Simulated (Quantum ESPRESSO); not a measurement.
# Monolayer GeS, strain +5 %: surface electronic structure, part 4 of 6

How far below the vacuum do the levels of monolayer GeS, strain +5 % lie, and where along the normal do they sit?

Quantum ESPRESSO 7.5; DFT, PBEsol, plane waves, ultrasoft GBRV pseudopotentials, scalar-relativistic.

So far: The starting structure; Projected DOS and spectra; Relaxing the atoms; Self-consistent run; Planar potential and vacuum level.

## Step 6: Projected DOS and spectra

projwfc.x splits the states by atom and shell, which the spectra need, since each shell has its own cross section.

The input, projwfc.in:

```
&projwfc
  prefix = 'pes'
  outdir = './tmp'
  filpdos = 'pes'
  ngauss = 0
  degauss = 0.00882
  DeltaE = 0.05
  Emin = -30.64
  Emax = 11.36
/
```

On the command line:

```console
OMP_NUM_THREADS=1 mpirun -n 4 projwfc.x -in projwfc.in > projwfc.out
```

What it wrote:

```text
[banner, memory and clock lines left out]
Program PROJWFC v.7.5 starts

          URL

     ./tmp/pes.save/

     IMPORTANT: XC functional enforced from input :
     Exchange-correlation= PBESOL
                           (   1   4  10   8   0   0   0)
     Any further DFT definition will be discarded
     Please, verify this is what you really want

     negative rho (up, down):  6.883E-05 0.000E+00

     Gaussian broadening (read from input): ngauss,degauss=   0    0.008820

     Calling projwave ....
     one sub-group per band group will be used

     linear algebra parallelized on   4 procs

  Problem Sizes
  natomwfc =           26
  nx       =           13
  nbnd     =           28
  nkstot   =           20
  npwx     =         2260
  nkb      =           72

     Atomic states used for projection
     (read from pseudopotential files):

     state #   1: atom   1 (Ge ), wfc  1 (l=2 m= 1)
     state #   2: atom   1 (Ge ), wfc  1 (l=2 m= 2)
     state #   3: atom   1 (Ge ), wfc  1 (l=2 m= 3)
     state #   4: atom   1 (Ge ), wfc  1 (l=2 m= 4)
     state #   5: atom   1 (Ge ), wfc  1 (l=2 m= 5)
     state #   6: atom   1 (Ge ), wfc  2 (l=0 m= 1)
     state #   7: atom   1 (Ge ), wfc  3 (l=1 m= 1)
     state #   8: atom   1 (Ge ), wfc  3 (l=1 m= 2)
     state #   9: atom   1 (Ge ), wfc  3 (l=1 m= 3)
     state #  10: atom   2 (S  ), wfc  1 (l=0 m= 1)
     state #  11: atom   2 (S  ), wfc  2 (l=1 m= 1)
     state #  12: atom   2 (S  ), wfc  2 (l=1 m= 2)
     state #  13: atom   2 (S  ), wfc  2 (l=1 m= 3)
     state #  14: atom   3 (S  ), wfc  1 (l=0 m= 1)
     state #  15: atom   3 (S  ), wfc  2 (l=1 m= 1)
     state #  16: atom   3 (S  ), wfc  2 (l=1 m= 2)
     state #  17: atom   3 (S  ), wfc  2 (l=1 m= 3)
     state #  18: atom   4 (Ge ), wfc  1 (l=2 m= 1)
     state #  19: atom   4 (Ge ), wfc  1 (l=2 m= 2)
     state #  20: atom   4 (Ge ), wfc  1 (l=2 m= 3)
     state #  21: atom   4 (Ge ), wfc  1 (l=2 m= 4)
     state #  22: atom   4 (Ge ), wfc  1 (l=2 m= 5)
     state #  23: atom   4 (Ge ), wfc  2 (l=0 m= 1)
     state #  24: atom   4 (Ge ), wfc  3 (l=1 m= 1)
     state #  25: atom   4 (Ge ), wfc  3 (l=1 m= 2)
     state #  26: atom   4 (Ge ), wfc  3 (l=1 m= 3)

 k =   0.0000000000  0.0000000000  0.0000000000
==== e(   1) =   -26.00937 eV ====
     psi = 0.347*[#   4]+0.347*[#  21]+0.081*[#   3]+0.081*[#  20]+0.072*[#   1]
          +0.072*[#  18]
    |psi|^2 = 1.000
==== e(   2) =   -26.00934 eV ====
     psi = 0.476*[#   5]+0.476*[#  22]+0.023*[#   2]+0.023*[#  19]
    |psi|^2 = 1.000
==== e(   3) =   -26.00519 eV ====
     psi = 0.473*[#   5]+0.473*[#  22]+0.027*[#   2]+0.027*[#  19]
    |psi|^2 = 1.000
==== e(   4) =   -26.00356 eV ====
     psi = 0.411*[#   4]+0.411*[#  21]+0.050*[#   3]+0.050*[#  20]+0.038*[#   1]
          +0.038*[#  18]
    |psi|^2 = 1.000
==== e(   5) =   -25.98074 eV ====
     psi = 0.269*[#   1]+0.269*[#  18]+0.143*[#   4]+0.143*[#  21]+0.087*[#   3]
          +0.087*[#  20]
    |psi|^2 = 1.000
==== e(   6) =   -25.97066 eV ====
     psi = 0.311*[#   1]+0.311*[#  18]+0.108*[#   3]+0.108*[#  20]+0.081*[#   4]
          +0.081*[#  21]
    |psi|^2 = 1.000
==== e(   7) =   -25.96045 eV ====
     psi = 0.473*[#   2]+0.473*[#  19]+0.027*[#   5]+0.027*[#  22]
    |psi|^2 = 1.000
==== e(   8) =   -25.95545 eV ====
     psi = 0.477*[#   2]+0.477*[#  19]+0.023*[#   5]+0.023*[#  22]
    |psi|^2 = 1.000
==== e(   9) =   -25.95230 eV ====
     psi = 0.332*[#   3]+0.332*[#  20]+0.158*[#   1]+0.158*[#  18]+0.010*[#   4]
          +0.010*[#  21]
    |psi|^2 = 1.000
==== e(  10) =   -25.94720 eV ====
     psi = 0.342*[#   3]+0.342*[#  20]+0.151*[#   1]+0.151*[#  18]+0.007*[#   4]
          +0.007*[#  21]
    |psi|^2 = 1.000
==== e(  11) =   -15.68333 eV ====
     psi = 0.319*[#  10]+0.319*[#  14]+0.132*[#   6]+0.132*[#  23]+0.037*[#   7]
          +0.037*[#  24]+0.007*[#  11]+0.007*[#  15]+0.004*[#   9]+0.004*[#  26]
          +0.001*[#  13]+0.001*[#  17]
    |psi|^2 = 0.999
==== e(  12) =   -13.95520 eV ====
     psi = 0.419*[#  10]+0.419*[#  14]+0.026*[#   7]+0.026*[#   9]+0.026*[#  24]
          +0.026*[#  26]+0.024*[#   6]+0.024*[#  23]+0.002*[#  13]+0.002*[#  17]
          +0.002*[#  11]+0.002*[#  15]
    |psi|^2 = 0.998
==== e(  13) =    -9.54770 eV ====
     psi = 0.341*[#   6]+0.341*[#  23]+0.068*[#  11]+0.068*[#  15]+0.062*[#  13]
          +0.062*[#  17]+0.025*[#  10]+0.025*[#  14]
    |psi|^2 = 0.996
==== e(  14) =    -6.82878 eV ====
     psi = 0.232*[#   6]+0.232*[#  23]+0.138*[#  10]+0.138*[#  14]+0.104*[#  11]
          +0.104*[#  15]+0.012*[#   9]+0.012*[#  26]+0.010*[#  13]+0.010*[#  17]
          +0.003*[#   7]+0.003*[#  24]
    |psi|^2 = 0.997
==== e(  15) =    -5.82595 eV ====
     psi = 0.183*[#  11]+0.183*[#  15]+0.137*[#   7]+0.137*[#  24]+0.082*[#   6]
          +0.082*[#  23]+0.073*[#  13]+0.073*[#  17]+0.017*[#   9]+0.017*[#  26]

    |psi|^2 = 0.986
==== e(  16) =    -5.08847 eV ====
     psi = 0.271*[#  13]+0.271*[#  17]+0.110*[#   9]+0.110*[#  26]+0.074*[#  11]
          +0.074*[#  15]+0.029*[#   7]+0.029*[#  24]+0.011*[#   6]+0.011*[#  23]
          +0.001*[#  10]+0.001*[#  14]
    |psi|^2 = 0.990
[...]
psi = 0.357*[#  12]+0.357*[#  16]+0.139*[#   8]+0.139*[#  25]
[...]
psi = 0.414*[#  12]+0.414*[#  16]+0.082*[#   8]+0.082*[#  25]
[...]
psi = 0.341*[#  13]+0.341*[#  17]+0.057*[#   9]+0.057*[#  26]+0.043*[#   6]
          +0.043*[#  23]+0.031*[#  11]+0.031*[#  15]+0.022*[#   7]+0.022*[#  24]

[...]
psi = 0.316*[#  11]+0.316*[#  15]+0.080*[#   7]+0.080*[#  24]+0.078*[#   6]
          +0.078*[#  23]+0.009*[#   9]+0.009*[#  26]+0.008*[#  13]+0.008*[#  17]
          +0.006*[#  10]+0.006*[#  14]
[...]
psi = 0.323*[#   7]+0.323*[#  24]+0.057*[#   9]+0.057*[#  26]+0.034*[#  11]
          +0.034*[#  15]+0.033*[#  10]+0.033*[#  14]+0.016*[#   6]+0.016*[#  23]
          +0.008*[#  13]+0.008*[#  17]
[...]
psi = 0.207*[#   9]+0.207*[#  26]+0.103*[#  13]+0.103*[#  17]+0.022*[#   7]
          +0.022*[#  24]+0.017*[#   6]+0.017*[#  23]+0.007*[#  10]+0.007*[#  14]

[...]
+0.020*[#  14]+0.018*[#   7]+0.018*[#  24]+0.006*[#   6]+0.006*[#  23]

[...]
psi = 0.398*[#   8]+0.398*[#  25]+0.082*[#  12]+0.082*[#  16]
[...]
+0.012*[#  26]+0.003*[#  10]+0.003*[#  14]
[...]
psi = 0.002*[#   9]+0.002*[#  26]+0.001*[#   7]+0.001*[#  24]
[...]
+0.008*[#  14]+0.007*[#   9]+0.007*[#  26]+0.001*[#   6]+0.001*[#  23]

[...]
psi = 0.349*[#   8]+0.349*[#  25]+0.140*[#  12]+0.140*[#  16]
[...]
k =   0.1250000000  0.0000000000  0.0000000000
[...]
psi = 0.476*[#   5]+0.476*[#  22]+0.023*[#   2]+0.023*[#  19]
[...]
+0.088*[#  20]+0.002*[#   5]+0.002*[#  22]
[...]
psi = 0.472*[#   2]+0.472*[#  19]+0.027*[#   5]+0.027*[#  22]
[...]
psi = 0.477*[#   2]+0.477*[#  19]+0.023*[#   5]+0.023*[#  22]
[...]
+0.003*[#   9]+0.003*[#  26]+0.003*[#  12]+0.003*[#  16]
[...]
+0.005*[#   9]+0.005*[#  26]+0.003*[#   8]+0.003*[#  25]
[...]
+0.008*[#  12]+0.008*[#  16]+0.002*[#   8]+0.002*[#  25]
[...]
+0.002*[#  10]+0.002*[#  14]+0.001*[#  11]+0.001*[#  15]
[...]
+0.018*[#   7]+0.018*[#  24]+0.010*[#   6]+0.010*[#  23]
[...]
+0.003*[#   9]+0.003*[#  26]+0.001*[#   6]+0.001*[#  23]
[...]
+0.022*[#  11]+0.022*[#  15]+0.008*[#   8]+0.008*[#  25]
[...]
+0.006*[#   7]+0.006*[#  24]+0.003*[#   8]+0.003*[#  25]
[...]
+0.006*[#  11]+0.006*[#  15]+0.003*[#  12]+0.003*[#  16]
[...]
+0.003*[#   6]+0.003*[#  23]+0.001*[#   7]+0.001*[#  24]
[...]
k =   0.1250000000  0.1413507475  0.0000000000
[...]
+0.039*[#  18]+0.002*[#   5]+0.002*[#  22]
[...]
+0.087*[#  21]+0.002*[#   2]+0.002*[#  19]
[...]
+0.010*[#  21]+0.001*[#   2]+0.001*[#  19]
[...]
+0.008*[#  21]+0.002*[#   2]+0.002*[#  19]
[...]
+0.016*[#  11]+0.016*[#  15]+0.002*[#  10]+0.002*[#  14]
[...]
+0.014*[#  13]+0.014*[#  17]+0.002*[#  12]+0.002*[#  16]
[...]
+0.012*[#   6]+0.012*[#  23]+0.008*[#  13]+0.008*[#  17]
[...]
+0.018*[#   8]+0.018*[#  25]+0.012*[#   7]+0.012*[#  24]
[...]
+0.003*[#   6]+0.003*[#  13]+0.003*[#  17]+0.003*[#  23]
[...]
+0.004*[#  17]+0.004*[#   6]+0.004*[#  23]+0.004*[#  25]
[...]
k =   0.1250000000  0.2827014949  0.0000000000
[...]
+0.096*[#  20]+0.003*[#   2]+0.003*[#  19]
[...]
+0.100*[#  21]+0.004*[#   2]+0.004*[#  19]
[...]
+0.009*[#  21]+0.004*[#   2]+0.004*[#  19]
[...]
+0.008*[#  21]+0.004*[#   2]+0.004*[#  19]
[...]
psi = 0.006*[#  11]+0.006*[#  15]+0.006*[#   7]+0.006*[#  24]
[...]
+0.004*[#  26]+0.002*[#   6]+0.002*[#  23]
[...]
k =   0.1250000000 -0.4240522424  0.0000000000
[...]
+0.104*[#  20]+0.004*[#   2]+0.004*[#  19]
[...]
+0.104*[#  20]+0.004*[#   2]+0.004*[#  19]
[...]
k =   0.2500000000  0.0000000000  0.0000000000
[...]
k =   0.2500000000  0.1413507475  0.0000000000
[...]
k =   0.2500000000  0.2827014949  0.0000000000
[...]
psi = 0.002*[#   9]+0.002*[#  26]
[...]
psi = 0.003*[#   7]+0.003*[#  24]+0.003*[#  11]+0.003*[#  15]
[...]
k =   0.2500000000 -0.4240522424  0.0000000000
[...]
k =   0.3750000000  0.0000000000  0.0000000000
[...]
+0.005*[#  11]+0.005*[#  15]
[...]
+0.005*[#  10]+0.005*[#  14]
[...]
+0.005*[#  11]+0.005*[#  15]
[...]
+0.001*[#   9]+0.001*[#  26]
[...]
k =   0.3750000000  0.1413507475  0.0000000000
[...]
+0.001*[#  11]+0.001*[#  15]
[...]
psi = 0.002*[#   7]+0.002*[#  24]+0.002*[#  11]+0.002*[#  15]
[...]
k =   0.3750000000  0.2827014949  0.0000000000
[...]
+0.016*[#  21]+0.011*[#   2]+0.011*[#  19]
[...]
+0.015*[#  21]+0.011*[#   2]+0.011*[#  19]
[...]
+0.002*[#  11]+0.002*[#  15]
[...]
k =   0.3750000000 -0.4240522424  0.0000000000
[...]
+0.105*[#  20]+0.028*[#   2]+0.028*[#  19]
[...]
+0.105*[#  20]+0.028*[#   2]+0.028*[#  19]
[...]
+0.015*[#  21]+0.015*[#   2]+0.015*[#  19]
[...]
+0.015*[#  21]+0.015*[#   2]+0.015*[#  19]
[...]
+0.003*[#  15]
[...]
+0.003*[#  15]
[...]
k =  -0.5000000000  0.0000000000  0.0000000000
[...]
+0.004*[#  18]+0.002*[#   3]+0.002*[#  20]
[...]
+0.004*[#  18]+0.002*[#   3]+0.002*[#  20]
[...]
+0.018*[#  21]
[...]
+0.018*[#  21]
[...]
+0.004*[#  11]+0.004*[#  15]
[...]
+0.004*[#  11]+0.004*[#  15]
[...]
+0.025*[#   9]+0.025*[#  26]+0.004*[#  10]+0.004*[#  14]
[...]
+0.025*[#   9]+0.025*[#  26]+0.004*[#  10]+0.004*[#  14]
[...]
+0.009*[#   8]+0.009*[#  25]+0.003*[#   7]+0.003*[#  24]
[...]
+0.009*[#   8]+0.009*[#  25]+0.003*[#   7]+0.003*[#  24]
[...]
+0.005*[#  17]
[...]
+0.005*[#  17]
[...]
+0.013*[#   6]+0.013*[#  23]+0.005*[#  11]+0.005*[#  15]
[...]
+0.013*[#   6]+0.013*[#  23]+0.005*[#  11]+0.005*[#  15]
[...]
+0.012*[#   6]+0.012*[#  23]+0.001*[#  10]+0.001*[#  14]
[...]
+0.012*[#   6]+0.012*[#  23]+0.001*[#  10]+0.001*[#  14]
[...]
+0.004*[#  16]
    |psi|^2 = 0.907
==== e(  26) =     2.26441 eV ====
     psi = 0.239*[#   7]+0.239*[#  24]+0.106*[#  11]+0.106*[#  15]+0.049*[#   9]
[...]
+0.008*[#   6]+0.008*[#  23]+0.005*[#  10]+0.005*[#  14]+0.004*[#  12]
          +0.004*[#  16]
    |psi|^2 = 0.907
==== e(  27) =     5.05827 eV ====
     psi = 0.007*[#   8]+0.007*[#  25]+0.002*[#   6]+0.002*[#  23]+0.002*[#   7]
          +0.002*[#  11]+0.002*[#  15]+0.002*[#  24]+0.001*[#   9]+0.001*[#  26]

    |psi|^2 = 0.028
==== e(  28) =     5.05829 eV ====
     psi = 0.007*[#   8]+0.007*[#  25]+0.002*[#   6]+0.002*[#  23]+0.002*[#   7]
          +0.002*[#  11]+0.002*[#  15]+0.002*[#  24]+0.001*[#   9]+0.001*[#  26]

    |psi|^2 = 0.028

 k =  -0.5000000000  0.1413507475  0.0000000000
==== e(   1) =   -26.01409 eV ====
     psi = 0.464*[#   5]+0.464*[#  22]+0.017*[#   2]+0.017*[#  19]+0.008*[#   3]
          +0.008*[#  20]+0.006*[#   1]+0.006*[#  18]+0.004*[#   4]+0.004*[#  21]

    |psi|^2 = 1.000
==== e(   2) =   -26.01409 eV ====
     psi = 0.464*[#   5]+0.464*[#  22]+0.017*[#   2]+0.017*[#  19]+0.008*[#   3]
          +0.008*[#  20]+0.006*[#   1]+0.006*[#  18]+0.004*[#   4]+0.004*[#  21]

    |psi|^2 = 1.000
==== e(   3) =   -25.99757 eV ====
     psi = 0.377*[#   4]+0.377*[#  21]+0.077*[#   3]+0.077*[#  20]+0.031*[#   1]
          +0.031*[#  18]+0.010*[#   5]+0.010*[#  22]+0.005*[#   2]+0.005*[#  19]

    |psi|^2 = 1.000
==== e(   4) =   -25.99757 eV ====
     psi = 0.377*[#   4]+0.377*[#  21]+0.077*[#   3]+0.077*[#  20]+0.031*[#   1]
          +0.031*[#  18]+0.010*[#   5]+0.010*[#  22]+0.005*[#   2]+0.005*[#  19]

    |psi|^2 = 1.000
==== e(   5) =   -25.97491 eV ====
     psi = 0.277*[#   1]+0.277*[#  18]+0.105*[#   3]+0.105*[#  20]+0.101*[#   4]
          +0.101*[#  21]+0.013*[#   2]+0.013*[#  19]+0.003*[#   5]+0.003*[#  22]

    |psi|^
```

Run time: 1.1 s. Hardware: 4 MPI ranks of Arm Neoverse V2, shared host; 4.1 s of CPU time.

This step gave:

* gap from the DOS mesh: 1.771 eV
* share of occupied states in no projected shell: 0.0036 of the occupied states in the window

The DOS has structure finer than the step of the table below, so its rows give means over 1 eV, whole bins alone (the curve runs from -24.4 to 5.28 eV). Peaks (eV: height): total -24.0: 82.5; S 3p -3.5: 3.88, -3.0: 2.43, -2.3: 3.69, -0.9: 2.89; Ge 4p 2.7: 3.91, 3.8: 3.57, 4.2: 2.2, 4.9: 3.14; Ge 4s -7.7: 3.42, -0.9: 1.07; S 3s -13.2: 1.19, -12.1: 3.22, 2.7: 0.424.

Table of DOS by E, zero at the valence-band maximum; means over each step; values in states/eV/cell:

```csv
E (eV),total,S 3p,Ge 4p,Ge 4s,S 3s,Ge 3d
-15,0,0,0,0,0,0
-14,0.309,0.00666,0.0341,0.0729,0.195,0
-13,1.57,0.0393,0.240,0.229,1.06,0.00129
-12,2.12,0.0203,0.296,0.108,1.69,0.00343
-11,0,0,0,0,0,0
-10,0,0,0,0,0,0
-9,0,0,0,0,0,0
-8,1.94,0.584,0.0518,1.21,0.0822,3.3e-4
-7,1.34,0.401,0.0546,0.709,0.166,3.8e-4
-6,0.566,0.159,0.0210,0.271,0.113,1.5e-4
-5,0.172,0.0459,0.00946,0.0758,0.0402,0
-4,2.15,1.31,0.688,0.0994,0.0281,9.8e-4
-3,2.98,1.96,0.840,0.112,0.0432,0.00146
-2,2.85,2.18,0.542,0.0559,0.0415,0.00137
-1,2.90,1.53,0.773,0.543,0.0200,3.9e-4
0,1.10,0.627,0.254,0.195,0.0115,2.3e-4
1,4.8e-4,0,3.9e-4,4.8e-6,6.2e-5,0
2,1.46,0.206,0.998,0.0353,0.128,1.2e-4
3,3.40,0.654,2.19,0.0976,0.176,2.6e-4
4,3.76,0.895,2.35,0.0608,0.0909,2.8e-4
```

Simulated valence spectra by photon energy, shown to 13 eV, since a deeper line would dwarf them at some energies; the 100 % can be that line's tail at the edge; this run's widths, added to any smearing of the DOS itself: Gaussian 0.3 eV, Lorentzian 0.2 eV. Table of intensity by binding energy, zero at the valence-band maximum; values in % of the maximum within 13 eV:

```csv
binding energy (eV),21.2 eV,60 eV,1486.7 eV,2150 eV,5950 eV
-1.0,1.67,1.82,1.16,1.04,0.915
-0.5,3.50,3.71,2.34,2.13,1.93
0.0,19.1,19.9,12.4,11.4,10.6
0.5,74.8,76.0,50.7,47.3,45.3
1.0,73.5,73.5,49.7,46.4,44.4
1.5,27.4,27.9,14.1,12.2,9.28
2.0,82.5,83.6,36.5,29.9,18.4
2.5,81.4,80.5,38.7,32.6,21.9
3.0,76.8,73.5,38.2,32.7,23.0
3.5,95.5,89.7,47.6,40.8,28.7
4.0,56.6,52.5,29.6,25.7,18.9
4.5,17.0,16.3,9.71,8.58,6.69
5.0,4.80,7.57,6.87,6.82,7.55
5.5,5.77,11.4,11.8,12.1,14.2
6.0,5.90,12.7,13.5,13.9,16.8
6.5,9.38,19.3,20.7,21.5,26.3
7.0,13.5,27.7,30.4,31.8,39.9
7.5,26.4,51.8,58.9,62.4,81.0
8.0,17.5,34.4,39.6,42.2,55.8
8.5,2.19,4.50,4.95,5.13,6.47
9.0,0.845,2.00,2.09,2.07,2.39
9.5,0.522,1.53,1.57,1.50,1.60
10.0,0.375,1.48,1.53,1.45,1.45
10.5,0.291,1.72,1.85,1.75,1.70
11.0,0.237,2.60,2.93,2.82,2.74
11.5,-,7.46,8.88,8.77,8.62
12.0,-,63.8,77.7,77.6,77.0
12.5,-,62.3,77.0,77.1,77.9
```

Maxima picked by a test of local sharpness, so broad peaks and shoulders can be missing; peaks within 0.45 eV of a curve's cut are left out. Valence peaks, by row:

```csv
photon energy (eV),binding energy (eV),height (% of the maximum within 13 eV),main shell,its share (%)
21.2,7.696,31.53,S 3p,92.94
21.2,5.646,6.401,S 3p,86.75
21.2,3.446,98.47,S 3p,76.3
21.2,2.246,100,S 3p,83.77
21.2,0.7959,88.21,S 3p,74.9
60,12.2,81.69,S 3s,92.1
60,7.696,61.9,S 3p,52.36
60,5.696,13.12,S 3p,46.8
60,3.446,92.51,S 3p,89.82
60,2.246,100,S 3p,92.64
60,0.7959,88.62,S 3p,82.45
1487,12.2,100,S 3s,87.92
1487,7.696,71.2,Ge 4s,74.57
1487,5.696,13.77,Ge 4s,51.18
1487,3.446,48.78,S 3p,54.09
1487,2.296,46.15,S 3p,63.34
1487,0.7959,60.16,S 3p,38.57
2150,12.2,100,S 3s,87.91
2150,7.696,75.69,Ge 4s,79.8
2150,5.696,14.15,Ge 4s,56.67
2150,3.446,41.76,S 3p,46.85
2150,2.296,38.43,S 3p,56.38
2150,0.7959,56.28,Ge 4s,41.42
5950,12.25,100,S 3s,86.48
5950,7.696,99.39,Ge 4s,89.58
5950,5.696,16.87,Ge 4s,70.07
5950,3.446,29.25,Ge 4p,41.33
5950,2.296,25.01,S 3p,36.13
5950,0.7959,54.12,Ge 4s,63.48
```

The intensity has structure finer than the step of the table below, so its rows give means over 2 eV, whole bins alone (the curve runs from -24.4 to 1.38 eV). Peaks (eV: height): Ge K-beta valence -12.5: 29.6, -3.0: 100.0; Ge K-beta valence, E along x -12.4: 32.7, -3.2: 109; Ge K-beta valence, E along y -12.5: 26.6, -2.9: 99.0; Ge K-beta valence, E along z -12.5: 29.7, -0.8: 125; Ge L3-N1 -12.9: 18.6, -7.6: 99.8, -0.7: 41.6.

Shapes are the site's partial DOS without matrix elements, which overweights lines from ligand s bands. Table of intensity by emission energy less the core level's binding energy, zero at the valence-band maximum; means over each step; 7 of 10 lines; values in % of the unpolarised maximum:

```csv
emission energy less the core level's binding energy (eV),Ge K-beta valence,"Ge K-beta valence, E along x","Ge K-beta valence, E along y","Ge K-beta valence, E along z",Ge L3-N1,S K-beta,"S K-beta, E along x"
-22,0.909,0.895,0.861,0.971,0.261,0.140,0.137
-20,1.27,1.26,1.20,1.35,0.370,0.168,0.165
-18,2.02,2.03,1.88,2.16,0.593,0.222,0.219
-16,4.30,4.29,3.93,4.67,1.33,0.328,0.320
-14,15.9,16.1,14.3,17.2,10.1,1.08,0.941
-12,24.6,27.2,22.0,24.6,11.9,1.63,1.52
-10,10.1,10.9,9.43,9.87,7.72,1.94,2.09
-8,13.0,13.9,13.0,12.0,68.1,19.0,21.2
-6,24.8,27.1,25.6,21.5,38.1,14.8,15.0
-4,77.2,87.6,77.8,66.1,14.0,60.5,66.7
-2,90.3,78.5,90.2,102,19.0,86.1,79.3
0,54.8,23.5,50.1,90.8,24.0,40.3,29.8
```

[end of part 4 of 6]

[Logs are printed without paths, hosts, clocks, repeated set-up lines and the standing remarks that a program may print on its own settings, such as how far it seeks lower states.]

[Hosts, paths, dates, database ids (printed as entryN), source tags and the programs' standing remarks are cut or masked in the printed files.]

[Maps of the electrostatic potential energy from the unnamed code leave out the sawtooth potential of an applied field or a dipole correction, so their vacuum need not be flat; work functions include it.]
